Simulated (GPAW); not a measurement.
A computed N K-edge spectrum of one site in a crystal of N and Nb, with its zero at a photon energy of about 395.0 eV (raw 402.7 eV, less 7.8 eV of added terms; LDA puts this hole about 4 eV below PBE, itself good to a few eV). Method: GPAW, LDA, excited-electron core hole (neutral cell) in a small cell, dipole transitions, broadening that rises with energy.

Energy from the lowest empty level; intensity scaled to a mean of 1 over the first 20 eV:

| E (eV) | intensity |
| --- | --- |
| -2.0 | 0.00 |
| -1.0 | 0.01 |
| 0.0 | 1.11 |
| 1.0 | 2.67 |
| 2.0 | 1.95 |
| 3.0 | 1.54 |
| 4.0 | 1.73 |
| 5.0 | 1.35 |
| 6.0 | 0.64 |
| 7.0 | 0.65 |
| 8.0 | 0.72 |
| 9.0 | 0.75 |
| 10.0 | 0.94 |
| 11.0 | 0.89 |
| 12.0 | 0.76 |
| 13.0 | 0.81 |
| 14.0 | 0.75 |
| 15.0 | 0.67 |
| 16.0 | 0.65 |
| 17.0 | 0.56 |
| 18.0 | 0.45 |
| 19.0 | 0.44 |
| 20.0 | 0.53 |
| 21.0 | 0.62 |
| 22.0 | 0.69 |
| 23.0 | 0.71 |
| 24.0 | 0.72 |
| 25.0 | 0.73 |
| 26.0 | 0.76 |
| 27.0 | 0.80 |
| 28.0 | 0.80 |
| 29.0 | 0.75 |
| 30.0 | 0.70 |
| 31.0 | 0.68 |
| 32.0 | 0.70 |

**Question.** Which coordination does this site have?

A K edge sees empty p states; the first features are N p mixed into the empty d states of the Nb neighbours, and the broad ones above probably into the cations' higher empty bands. It is atom 3 of Nb2N (P-3m1), with 6 Nb at 2.18 Å (octahedral, site symmetry -3m). Its main maxima below 24 eV lie at 1.1 eV (2.69), 3.8 eV (1.74) and 10.3 eV (0.97). A near-edge spectrum doesn't fix the structure by itself; it is matched against candidates. The holes are only 5.5 Å apart, so the shape is probably not converged with cell size; no larger cell was run here. The mesh is coarse (0.23 Å⁻¹ between points), so small maxima may be mesh ripples. The structure is a computed Materials Project entry and may be a hypothetical form.

What the underlying runs cost (GPAW, LDA, Nb2N, cutoff 500 eV), all on 4 MPI ranks of Intel Xeon 6975P-C (Granite Rapids), shared host:

| run | atoms | k-mesh | spectrum's k-mesh | empty bands | core hole | wall time |
| --- | --- | --- | --- | --- | --- | --- |
| SCF | 3 | 9×9×5 | – | – | – | 8.8 s |
| core-level spectrum | 9 | 5×5×5 | 6×6×6 | 108 | XCH | 3 min |

[Hosts, paths, dates, database ids (printed as entryN), source tags and the programs' standing remarks are cut or masked in the printed files.]

[Lists of maxima count a maximum above −3 eV only where it reaches 4 % of the highest in the window and stands out from its surroundings by 2 % of it (1.5 % where it reaches 55 %); shoulders and weaker maxima are passed over, and of the rest the first, up to two pre-edge ones and the few strongest are named.]
